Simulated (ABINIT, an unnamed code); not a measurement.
# CsLiMoO4 (F-43m): Bethe-Salpeter spectra with ABINIT, part 2 of 3

Aim: the absorption spectrum of CsLiMoO4 (F-43m) with electron-hole interaction, and what each part of the kernel does.

ABINIT 10.8.3 and the unnamed code; LDA and many-body steps on it, plane waves. Known limits of the many-body steps: not at the basis limit; no spin-orbit coupling; coarse k mesh; bindings not settled in the k mesh.

So far. Step 4 (Self-energy, 2×2×2 mesh, 97 bands, screening to 98 eV): The gap on the mesh goes from 4.43 eV to 6.19 eV, a correction of +1.75 eV. Step 5 (Excitons): The lowest state lies at 3.688 eV, 2.557 eV under the direct gap.

## (6) Triplet (no exchange term)

Level of this step: Bethe-Salpeter equation on LDA with a scissors shift, plane waves, norm-conserving pseudopotentials (ABINIT).

run.abi reads:

```
acell 3*1.0 Angstrom
rprim 
  0.000000000000 4.196030970000 4.196030970000
  4.196030970000 -0.000000000000 4.196030970000
  4.196030970000 4.196030970000 0.000000000000
ntypat 4
znucl 55 3 42 8
natom 7
typat 1 2 3 4 4 4 4
xred 
  0.750000000000 0.750000000000 0.750000000000
  0.500000000000 0.500000000000 0.500000000000
  0.250000000000 0.250000000000 0.250000000000
  0.886367480000 0.371210840000 0.371210840000
  0.371210840000 0.371210840000 0.886367480000
  0.371210840000 0.886367480000 0.371210840000
  0.371210840000 0.371210840000 0.371210840000
pp_dirpath "pseudos"
pseudos "Cs.upf, Li.upf, Mo.upf, O.upf"
ecut 36
ngkpt 2 2 2
nshiftk 1
shiftk 0 0 0
kptopt 1
chksymbreak 0
istwfk *1
occopt 1
irdwfk 1
optdriver 99
bs_calctype 1
mbpt_sciss 1.752 eV
bs_loband 17
nband 32
bs_exchange_term 0
bs_coulomb_term 11
bs_coupling 0
bs_algorithm 1
bs_freq_mesh 0 10 0.1 eV
zcut 0.15 eV
ecuteps 3.6
ecutwfn 18
inclvkb 2
irdscr 1
indata_prefix "in"
outdata_prefix "out"
tmpdata_prefix "tmp"
```

On the command line:

```bash
OMP_NUM_THREADS=1 mpirun -n 4 abinit run.abi > log
```

Numbers of over 12 decimals in the logs are rounded to 6 here.

What it wrote:

```text
.Version 10.8.3 of ABINIT. v10.8.2 released Aug 2026.

 Symmetries : space group F-4 3 m (#216); Bravais cF (face-center cubic)
[... echo of the input left out ...]
== DATASET  1 ==================================================================
-   mpi_nproc: 4, omp_nthreads: 1 (-1 if OMP is not activated)

--- !DatasetInfo
iteration_state: {dtset: 1, }
dimensions: {natom: 7, nkpt: 3, mband: 32, nsppol: 1, nspinor: 1, nspden: 1, mpw: 3695, }
cutoff_energies: {ecut:  18.0, pawecutdg:  -1.0, }
electrons: {nelect:   5.00000000E+01, charge:   0.00000000E+00, occopt:   1.00000000E+00, tsmear:   1.00000000E-02, }

 Exciton: Calculation of dielectric properties by solving the Bethe-Salpeter equation
 in frequency domain and reciprocal space on a transitions basis set.
 Based on a program developed by L. Reining, V. Olevano, F. Sottile,
 S. Albrecht, and G. Onida. Incorporated in ABINIT by M. Giantomassi.

.Using double precision arithmetic ; gwpc =  8

[... cell and pseudopotentials left out ...]
--------------------------------------------------------------------------------

 ==== K-mesh for the wavefunctions ====
 Number of points in the irreducible wedge :     3
[... list of points left out ...]
 Together with 24 symmetry operations and time-reversal symmetry
 yields     8 points in the full Brillouin Zone.

 ==== Q-mesh for the screening function ====
 Number of points in the irreducible wedge :     3
[... list of points left out ...]
 Together with 24 symmetry operations and time-reversal symmetry
 yields     8 points in the full Brillouin Zone.

 vcoul_init : cutoff-mode = AUXILIARY_FUNCTION
 q-points for optical limit:   1
     1)      0.000010    0.000020    0.000030
 setmesh: FFT mesh size selected  =    32x   32x   32
[...]
average of density, n =  0.050097
 r_s =    1.6828
 omega_plasma =   21.5905 [eV]

. Writing resonant excitonic Hamiltonian on file out_BSR; file size=   0.00 [Gb].
 Direct diagonalization of the resonant excitonic Hamiltonian, Matrix size= 504
. Using LAPACK sequential version.
 Excitonic eigenvalues in eV up to n=   32
   3.46770   3.50680   3.51376   3.63508   3.63983   3.67707   4.12703   4.15353
   4.16655   4.17411   4.31650   4.32723   4.74359   4.83041   4.86407   5.06887
   5.08127   5.10290   5.12987   5.21317   5.22479   5.24550   5.26472   5.27520
   5.29590   5.30617   5.31251   5.32126   5.33074   5.33388   5.33786   5.35264

 First excitonic eigenvalue=    3.47 [eV]
 Last  excitonic eigenvalue=   11.37 [eV]

 GW  direct gap       6.24  0.00 [eV]
 EXC direct gap       3.47  0.00 [eV]
 EXC binding energy   2.78  0.00 [eV]

 Excitonic eigenvalues up to the GW energy gap [eV]
  1 (  3.47  0.00)
  2 (  3.51  0.00)
  3 (  3.51  0.00)
[...]
96 (  6.24  0.00)
 97 (  6.24  0.00)

 Macroscopic dielectric function:
 omega [eV] <KS_RPA_nlf>  <GW_RPA_nlf>  <BSE>
   0.0000   2.2618   0.0000   1.9833   0.0000   2.6473   0.0000
   0.1000   2.2622   0.0011   1.9835   0.0005   2.6482   0.0027
   0.2000   2.2632   0.0021   1.9840   0.0010   2.6509   0.0054
[...]
0.8000   2.2848   0.0088   1.9936   0.0039   2.7071   0.0236
   0.9000   2.2911   0.0101   1.9963   0.0044   2.7239   0.0272

 Writing KS-RPA macroscopic dielectric function without local fields to file: out_RPA_NLF_MDF
 Writing GW-RPA macroscopic dielectric function without local fields to file: out_GW_NLF_MDF
 Writing EXC Macroscopic dielectric function to file: out_EXC_MDF

== END DATASET(S) ==============================================================
================================================================================

 -outvars: echo values of variables after computation  --------
           etotal      0.0000000000E+00
            nband          32
             nkpt           3
          spgroup         216
 [... the other variables as echoed above ...]

 Calculation completed.
```

On 4 MPI ranks of Arm Neoverse V1, shared host.

The lowest triplet lies at 3.468 eV; without spin-orbit coupling triplets are dark, so no spectrum is read.

## (7) Beyond Tamm-Dancoff

Changes to run.abi since step 6:

```diff
@@ -33,5 +33,5 @@
 nband 32
-bs_exchange_term 0
+bs_exchange_term 1
 bs_coulomb_term 11
-bs_coupling 0
+bs_coupling 1
 bs_algorithm 1
```

What it wrote:

```text
.Version 10.8.3 of ABINIT. v10.8.2 released Aug 2026.

 Symmetries : space group F-4 3 m (#216); Bravais cF (face-center cubic)
[... echo of the input left out ...]
== DATASET  1 ==================================================================
-   mpi_nproc: 4, omp_nthreads: 1 (-1 if OMP is not activated)

--- !DatasetInfo
iteration_state: {dtset: 1, }
dimensions: {natom: 7, nkpt: 3, mband: 32, nsppol: 1, nspinor: 1, nspden: 1, mpw: 3695, }
cutoff_energies: {ecut:  18.0, pawecutdg:  -1.0, }
electrons: {nelect:   5.00000000E+01, charge:   0.00000000E+00, occopt:   1.00000000E+00, tsmear:   1.00000000E-02, }

 Exciton: Calculation of dielectric properties by solving the Bethe-Salpeter equation
 in frequency domain and reciprocal space on a transitions basis set.
 Based on a program developed by L. Reining, V. Olevano, F. Sottile,
 S. Albrecht, and G. Onida. Incorporated in ABINIT by M. Giantomassi.

.Using double precision arithmetic ; gwpc =  8

[... cell and pseudopotentials left out ...]
--------------------------------------------------------------------------------

 ==== K-mesh for the wavefunctions ====
 Number of points in the irreducible wedge :     3
[... list of points left out ...]
 Together with 24 symmetry operations and time-reversal symmetry
 yields     8 points in the full Brillouin Zone.

 ==== Q-mesh for the screening function ====
 Number of points in the irreducible wedge :     3
[... list of points left out ...]
 Together with 24 symmetry operations and time-reversal symmetry
 yields     8 points in the full Brillouin Zone.

 vcoul_init : cutoff-mode = AUXILIARY_FUNCTION
 q-points for optical limit:   1
     1)      0.000010    0.000020    0.000030
 setmesh: FFT mesh size selected  =    32x   32x   32
[...]
q = (  0.000000  0.000000  1.457226) [r.l.u.]
 q = (  0.000000  1.261995  1.261995) [r.l.u.]
 q = (  1.261995  0.000000  1.261995) [r.l.u.]
 q = (  1.261995  1.261995  0.000000) [r.l.u.]
 Number of electrons calculated from density =   49.9525; Expected =   50.0000
 average of density, n =  0.050097
 r_s =    1.6828
 omega_plasma =   21.5905 [eV]

. Writing resonant excitonic Hamiltonian on file out_BSR; file size=   0.00 [Gb].
. Writing coupling excitonic Hamiltonian on file out_BSC; file size=   0.00 [Gb].
. Direct diagonalization of the full excitonic Hamiltonian, Matrix size= 1008
. Using LAPACK sequential version to solve FHv = ev with H positive definite.
 First excitonic eigenvalue:    3.70 [eV].
 Last  excitonic eigenvalue:   12.46 [eV].

 GW  direct gap       6.24  0.00 [eV]
 EXC direct gap       3.70  0.00 [eV]
 EXC binding energy   2.55  0.00 [eV]

 Excitonic eigenvalues up to the GW energy gap [eV]
505 (  3.70  0.00)
506 (  3.71  0.00)
507 (  3.75  0.00)
[...]
596 (  6.24  0.00)
597 (  6.24  0.00)

 Macroscopic dielectric function:
 omega [eV] <KS_RPA_nlf>  <GW_RPA_nlf>  <BSE>
   0.0000   2.2618   0.0000   1.9833   0.0000   1.6422   0.0000
   0.1000   2.2622   0.0011   1.9835   0.0005   1.6423   0.0004
   0.2000   2.2632   0.0021   1.9840   0.0010   1.6427   0.0008
[...]
0.8000   2.2848   0.0088   1.9936   0.0039   1.6504   0.0032
   0.9000   2.2911   0.0101   1.9963   0.0044   1.6527   0.0036

 Writing KS-RPA macroscopic dielectric function without local fields to file: out_RPA_NLF_MDF
 Writing GW-RPA macroscopic dielectric function without local fields to file: out_GW_NLF_MDF
 Writing EXC Macroscopic dielectric function to file: out_EXC_MDF

== END DATASET(S) ==============================================================
================================================================================

 -outvars: echo values of variables after computation  --------
           etotal      0.0000000000E+00
            nband          32
             nkpt           3
          spgroup         216
 [... the other variables as echoed above ...]

 Calculation completed.
```

This step gave:

| Item | Value |
| --- | --- |
| direct gap of the transition levels | 6.245 eV |
| transitions in the window | 504 |
| lowest state | 3.7 eV |
| binding of the lowest state below the direct gap | 2.545 eV |
| Coulomb term of one mesh cell | 1.562 eV |

The binding is 1.6 times the screened Coulomb term of one mesh cell (1.56 eV), so it is not shown settled.

The lowest state lies at 3.700 eV, 2.545 eV under the direct gap.

Mean over the three Cartesian directions of q; broadening 0.15 eV; transition window only. Limits: finite bands, cutoff and mesh; no spin-orbit coupling; coarse k mesh; exciton not shown settled in the k mesh. Table of ε₂ by photon energy; read off at these points:

| photon energy (eV) | BSE | no electron-hole interaction | Kohn-Sham, no shift |
| --- | --- | --- | --- |
| 0.00 | 0 | 0 | 0 |
| 0.30 | 0.00113 | 0.0014 | 0.0032 |
| 0.50 | 0.00193 | 0.0024 | 0.00537 |
| 0.80 | 0.00313 | 0.0039 | 0.00887 |
| 1.10 | 0.00453 | 0.00547 | 0.0127 |
| 1.40 | 0.00607 | 0.00717 | 0.0169 |
| 1.60 | 0.0072 | 0.00837 | 0.0202 |
| 1.90 | 0.00927 | 0.0103 | 0.0260 |
| 2.20 | 0.0119 | 0.0126 | 0.0332 |
| 2.40 | 0.0141 | 0.0142 | 0.0392 |
| 2.70 | 0.0187 | 0.0170 | 0.0508 |
| 3.00 | 0.0263 | 0.0204 | 0.0673 |
| 3.20 | 0.0352 | 0.0230 | 0.0828 |
| 3.50 | 0.0676 | 0.0277 | 0.118 |
| 3.80 | 0.212 | 0.0337 | 0.185 |
| 4.00 | 0.477 | 0.0387 | 0.271 |
| 4.10 | 0.368 | 0.0415 | 0.342 |
| 4.30 | 0.197 | 0.0482 | 0.625 |
| 4.60 | 0.344 | 0.0616 | 2.63 |
| 4.80 | 0.585 | 0.0738 | 4.38 |
| 4.90 | 0.402 | 0.0814 | 3.75 |
| 5.10 | 0.331 | 0.101 | 2.17 |
| 5.40 | 0.457 | 0.148 | 2.69 |
| 5.70 | 0.637 | 0.246 | 3.30 |
| 5.90 | 0.531 | 0.390 | 1.95 |
| 6.20 | 0.947 | 1.19 | 1.42 |
| 6.50 | 0.434 | 4.09 | 1.61 |
| 6.80 | 0.697 | 2.39 | 2.83 |
| 7.00 | 1.06 | 2.63 | 2.63 |
| 7.30 | 1.57 | 3.13 | 2.78 |
| 7.60 | 1.81 | 2.29 | 3.22 |
| 7.70 | 1.94 | 1.70 | 3.64 |
| 7.80 | 1.88 | 1.34 | 3.35 |
| 8.10 | 1.30 | 1.34 | 2.10 |
| 8.40 | 0.784 | 2.40 | 1.30 |
| 8.60 | 0.522 | 2.83 | 1.84 |
| 8.90 | 0.382 | 2.54 | 1.24 |
| 9.20 | 0.377 | 2.78 | 1.08 |
| 9.50 | 0.774 | 3.63 | 0.931 |
| 9.70 | 1.13 | 2.12 | 0.725 |
| 10.00 | 0.659 | 1.75 | 0.488 |

## (8) Dielectric constant by perturbation theory

This step: unnamed code; DFT, LDA, linear response to an electric field, plane waves, PAW.

The response to a uniform field gives ε∞, a yardstick for the screening that GW builds on its mesh.

input.yaml reads:

```yaml
crystal:
  lattice:
    - [0.0, 4.19603097, 4.19603097]
    - [4.19603097, 0.0, 4.19603097]
    - [4.19603097, 4.19603097, 0.0]
  atoms:
    - { symbol: Cs, position: [0.75, 0.75, 0.75] }
    - { symbol: Li, position: [0.5, 0.5, 0.5] }
    - { symbol: Mo, position: [0.25, 0.25, 0.25] }
    - { symbol: O, position: [0.88636748, 0.37121084, 0.37121084] }
    - { symbol: O, position: [0.37121084, 0.37121084, 0.88636748] }
    - { symbol: O, position: [0.37121084, 0.88636748, 0.37121084] }
    - { symbol: O, position: [0.37121084, 0.37121084, 0.37121084] }
kpoints:
  mp_grid: { grid: [4, 4, 4] }
hamiltonian:
  xc: lda
scf:
  occupations: { method: fixed }
dielectric: {}
```

On the command line:

```bash
dft run input.yaml --threads 4 --pin off --max-ram 7372MiB --backend cpu --events-out ev --progress --plain --runs-dir out
```

What it wrote:

```text
Engine: dft, aarch64-unknown-linux-gnu
Pseudopotentials: kind: paw
Pseudopotential: Cs, paw, valence charge 9, recommended cutoff 420 eV (normal), Cs.paw
Pseudopotential: Li, paw, valence charge 3, recommended cutoff 420 eV (normal), Li.paw
Pseudopotential: Mo, paw, valence charge 14, recommended cutoff 420 eV (normal), Mo.paw
Pseudopotential: O, paw, valence charge 6, recommended cutoff 420 eV (normal), O.paw
[...]
site 2:
[...]
site 3:
[...]
site 4:
[...]
site 5:
[...]
-0.73230    0.73230   -1.48436
    site 6:
        -1.48436   -0.73230   -0.73230
        -0.73230   -1.48436   -0.73230
        -0.73230   -0.73230   -1.48436
  Z* charge neutrality: 3.852e-5 e pre-enforcement
  k-mesh period / interband length: 23.7 Å / 1.02 Å = 23.31 at k = (0.0000, -0.5000, -0.5000), direct gap 4.795 eV — 14 or more, which is no proof of convergence
[key lines of the parts left out:]
SCF converged after 9 iterations
Free energy (F): -12775.328766 eV
Fermi energy:    1.706049 eV
```

Wall time 11 s (4 threads); peak memory 0.67 GiB.

The field response gives a mean ε∞ of 2.59, which the model screening below takes as its input.

## (9) Model screening

This step: ABINIT 10.8.3; Bethe-Salpeter equation on LDA with a scissors shift, plane waves, norm-conserving pseudopotentials.

Changes to run.abi since step 7:

```diff
@@ -31,9 +31,9 @@
 mbpt_sciss 1.752 eV
-bs_loband 17
-nband 32
+bs_loband 14
+nband 37
 bs_exchange_term 1
-bs_coulomb_term 11
-bs_coupling 1
-bs_algorithm 1
-bs_freq_mesh 0 10 0.1 eV
+bs_coulomb_term 21
+bs_coupling 0
+bs_algorithm 2
+bs_freq_mesh 0 12 0.1 eV
 zcut 0.15 eV
@@ -42,3 +42,6 @@
 inclvkb 2
-irdscr 1
+mdf_epsinf 2.59
+irdden 1
+bs_haydock_niter 300
+bs_haydock_tol -0.02 0
 indata_prefix "in"
```

On the command line:

```bash
OMP_NUM_THREADS=1 mpirun -n 4 abinit run.abi > log
```

What it wrote:

```text
.Version 10.8.3 of ABINIT. v10.8.2 released Aug 2026.

 Symmetries : space group F-4 3 m (#216); Bravais cF (face-center cubic)
[... echo of the input left out ...]
== DATASET  1 ==================================================================
-   mpi_nproc: 4, omp_nthreads: 1 (-1 if OMP is not activated)

--- !DatasetInfo
iteration_state: {dtset: 1, }
dimensions: {natom: 7, nkpt: 3, mband: 37, nsppol: 1, nspinor: 1, nspden: 1, mpw: 3695, }
cutoff_energies: {ecut:  18.0, pawecutdg:  -1.0, }
[...]
0.1000   2.6730   0.0012   2.3303   0.0006   2.1938   0.0005
   0.2000   2.6742   0.0024   2.3309   0.0011   2.1943   0.0010
[...]
0.8000   2.6986   0.0100   2.3421   0.0046   2.2047   0.0042
   0.9000   2.7056   0.0113   2.3454   0.0052   2.2078   0.0048

== END DATASET(S) ==============================================================
================================================================================

 -outvars: echo values of variables after computation  --------
           etotal      0.0000000000E+00
            nband          37
             nkpt           3
          spgroup         216
 [... the other variables as echoed above ...]

 Calculation completed.
```

Numbers from this step:

| Property | Result |
| --- | --- |
| direct gap of the transition levels | 6.245 eV |
| transitions in the window | 1152 |
| Coulomb term of one mesh cell | 1.493 eV |

The ε₂ has structure finer than the step of the table below, so its rows give means over 0.5 eV, whole bins alone (the curve runs from 0 to 11.9 eV). Peaks (eV: height): BSE 7.70: 4.14, 9.60: 2.93; no electron-hole interaction 6.60: 4.23, 7.40: 3.41, 9.50: 4.60, 10.80: 3.85, 11.50: 3.66; Kohn-Sham, no shift 4.80: 4.39, 5.60: 3.36, 7.70: 4.57, 9.10: 3.83, 9.70: 3.64.

Mean over the three Cartesian directions of q; broadening 0.15 eV; transition window only. Limits: finite bands, cutoff and mesh; no spin-orbit coupling; coarse k mesh; exciton not shown settled in the k mesh. The ε₂ by photon energy; means over each step:

| photon energy (eV) | BSE | no electron-hole interaction | Kohn-Sham, no shift |
| --- | --- | --- | --- |
| 0.5 | 0.00261 | 0.00282 | 0.00609 |
| 1.0 | 0.00540 | 0.00580 | 0.0128 |
| 1.5 | 0.00861 | 0.00904 | 0.0209 |
| 2.0 | 0.0126 | 0.0128 | 0.0315 |
| 2.5 | 0.0182 | 0.0175 | 0.0472 |
| 3.0 | 0.0273 | 0.0234 | 0.0738 |
| 3.5 | 0.0486 | 0.0315 | 0.129 |
| 4.0 | 0.197 | 0.0434 | 0.310 |
| 4.5 | 0.306 | 0.0627 | 1.92 |
| 5.0 | 0.613 | 0.0991 | 3.09 |
| 5.5 | 0.654 | 0.190 | 2.97 |
| 6.0 | 0.670 | 0.682 | 1.82 |
| 6.5 | 0.712 | 3.28 | 1.88 |
| 7.0 | 1.24 | 2.62 | 2.77 |
| 7.5 | 3.02 | 2.70 | 3.54 |
| 8.0 | 2.50 | 1.46 | 3.31 |
| 8.5 | 1.43 | 2.55 | 2.34 |
| 9.0 | 1.96 | 2.90 | 3.22 |
| 9.5 | 2.68 | 3.87 | 3.15 |
| 10.0 | 2.07 | 2.55 | 2.62 |
| 10.5 | 1.52 | 2.68 | 1.01 |
| 11.0 | 0.858 | 3.26 | 0.808 |
| 11.5 | 0.981 | 3.28 | 0.814 |

## (10) Empty states on the mesh, 4×4×4 mesh, 44 bands

This step: DFT, LDA, plane waves, norm-conserving pseudopotentials.

Changes to run.abi since step 9:

```diff
@@ -20,28 +20,15 @@
 ecut 36
-ngkpt 2 2 2
+ngkpt 4 4 4
 nshiftk 1
-shiftk 0 0 0
-kptopt 1
+shiftk 0.11 0.21 0.31
+kptopt 3
 chksymbreak 0
+iscf -2
+irdden 1
 istwfk *1
-occopt 1
-irdwfk 1
-optdriver 99
-bs_calctype 1
-mbpt_sciss 1.752 eV
-bs_loband 14
-nband 37
-bs_exchange_term 1
-bs_coulomb_term 21
-bs_coupling 0
-bs_algorithm 2
-bs_freq_mesh 0 12 0.1 eV
-zcut 0.15 eV
-ecuteps 3.6
-ecutwfn 18
-inclvkb 2
-mdf_epsinf 2.59
-irdden 1
-bs_haydock_niter 300
-bs_haydock_tol -0.02 0
+nband 44
+nbdbuf 4
+tolwfr 1e-09
+nstep 60
+prtvol 0
 indata_prefix "in"
```

What it wrote:

```text
.Version 10.8.3 of ABINIT. v10.8.2 released Aug 2026.

 Symmetries : space group F-4 3 m (#216); Bravais cF (face-center cubic)
[... echo of the input left out ...]
== DATASET  1 ==================================================================
-   mpi_nproc: 4, omp_nthreads: 1 (-1 if OMP is not activated)

--- !DatasetInfo
iteration_state: {dtset: 1, }
dimensions: {natom: 7, nkpt: 64, mband: 44, nsppol: 1, nspinor: 1, nspden: 1, mpw: 10313, }
cutoff_energies: {ecut:  36.0, pawecutdg:  -1.0, }
[...]
-0.00218    0.16489    0.16843    0.16879    0.24471    0.24537    0.24573    0.28558
   0.28688    0.28689    0.32743    0.32853    0.42140    0.43908    0.43962    0.44250
   0.44370    0.44891    0.45107    0.50394
 prteigrs : prtvol=0 or 1, do not print more k-points.

== END DATASET(S) ==============================================================
================================================================================

 -outvars: echo values of variables after computation  --------
            nband          44
             nkpt          64
          spgroup         216
 [... the other variables as echoed above ...]

 Calculation completed.
```

Numbers from this step:

```yaml
gap: 4.447 eV
k_of_the_valence_top: -0.4725, -0.4475, -0.4225
k_of_the_conduction_bottom: 0.0275, -0.4475, -0.4225
least_direct_gap: 4.546 eV
k_points_computed: 64
lowest_point_of_the_top_converged_band_above_the_valence_top: 11.49 eV
```

On this mesh the gap is 4.447 eV.

## (11) Denser, shifted k mesh (4×4×4)

This step: Bethe-Salpeter equation on LDA with a scissors shift, plane waves, norm-conserving pseudopotentials.

Changes to run.abi since step 10:

```diff
@@ -25,10 +25,23 @@
 chksymbreak 0
-iscf -2
+istwfk *1
+occopt 1
+irdwfk 1
+optdriver 99
+bs_calctype 1
+mbpt_sciss 1.752 eV
+bs_loband 16
+nband 35
+bs_exchange_term 1
+bs_coulomb_term 21
+bs_coupling 0
+bs_algorithm 2
+bs_freq_mesh 0 12 0.1 eV
+zcut 0.15 eV
+ecuteps 3
+ecutwfn 18
+inclvkb 2
+mdf_epsinf 2.59
 irdden 1
-istwfk *1
-nband 44
-nbdbuf 4
-tolwfr 1e-09
-nstep 60
-prtvol 0
+bs_haydock_niter 300
+bs_haydock_tol -0.02 0
 indata_prefix "in"
```

What it wrote:

```text
.Version 10.8.3 of ABINIT. v10.8.2 released Aug 2026.

 Symmetries : space group F-4 3 m (#216); Bravais cF (face-center cubic)
[... echo of the input left out ...]
== DATASET  1 ==================================================================
-   mpi_nproc: 4, omp_nthreads: 1 (-1 if OMP is not activated)

--- !DatasetInfo
iteration_state: {dtset: 1, }
dimensions: {natom: 7, nkpt: 64, mband: 35, nsppol: 1, nspinor: 1, nspden: 1, mpw: 3669, }
cutoff_energies: {ecut:  18.0, pawecutdg:  -1.0, }
[...]
0.1000   2.4724   0.0011   2.1609   0.0005   2.0621   0.0005
   0.2000   2.4735   0.0023   2.1614   0.0010   2.0626   0.0010
[...]
0.8000   2.4964   0.0094   2.1718   0.0042   2.0728   0.0041
   0.9000   2.5030   0.0106   2.1748   0.0048   2.0757   0.0047

== END DATASET(S) ==============================================================
================================================================================

 -outvars: echo values of variables after computation  --------
           etotal      0.0000000000E+00
            nband          35
             nkpt          64
          spgroup         216
 [... the other variables as echoed above ...]

 Calculation completed.
```

This step gave:

| Property | Result |
| --- | --- |
| direct gap of the transition levels | 6.298 eV |
| transitions in the window | 6400 |
| Coulomb term of one mesh cell | 0.7464 eV |

(Continued in part 3 of 3.)

[Paths, hosts, dates, memory and timing lines, banners, echoed tables and standing remarks are left out of the program output.]

[Logs are printed without paths, hosts, clocks, repeated set-up lines and the standing remarks that a program may print on its own settings, such as how far it seeks lower states.]

[Runs of the session that timed out or met a known fault of the program may be left out.]

[Hosts, paths, dates, database ids (printed as entryN), source tags and the programs' standing remarks are cut or masked in the printed files.]

[G0W0 gaps are taken among the corrected bands and points alone; a level outside them can change the order at an edge.]

[Where the unnamed code stands beside ABINIT at settings called matched, ABINIT's density can come from a denser mesh and the files from another edition; pairs whose starting gaps differed by over 0.03 eV were left out, so agreement reads better than it is.]
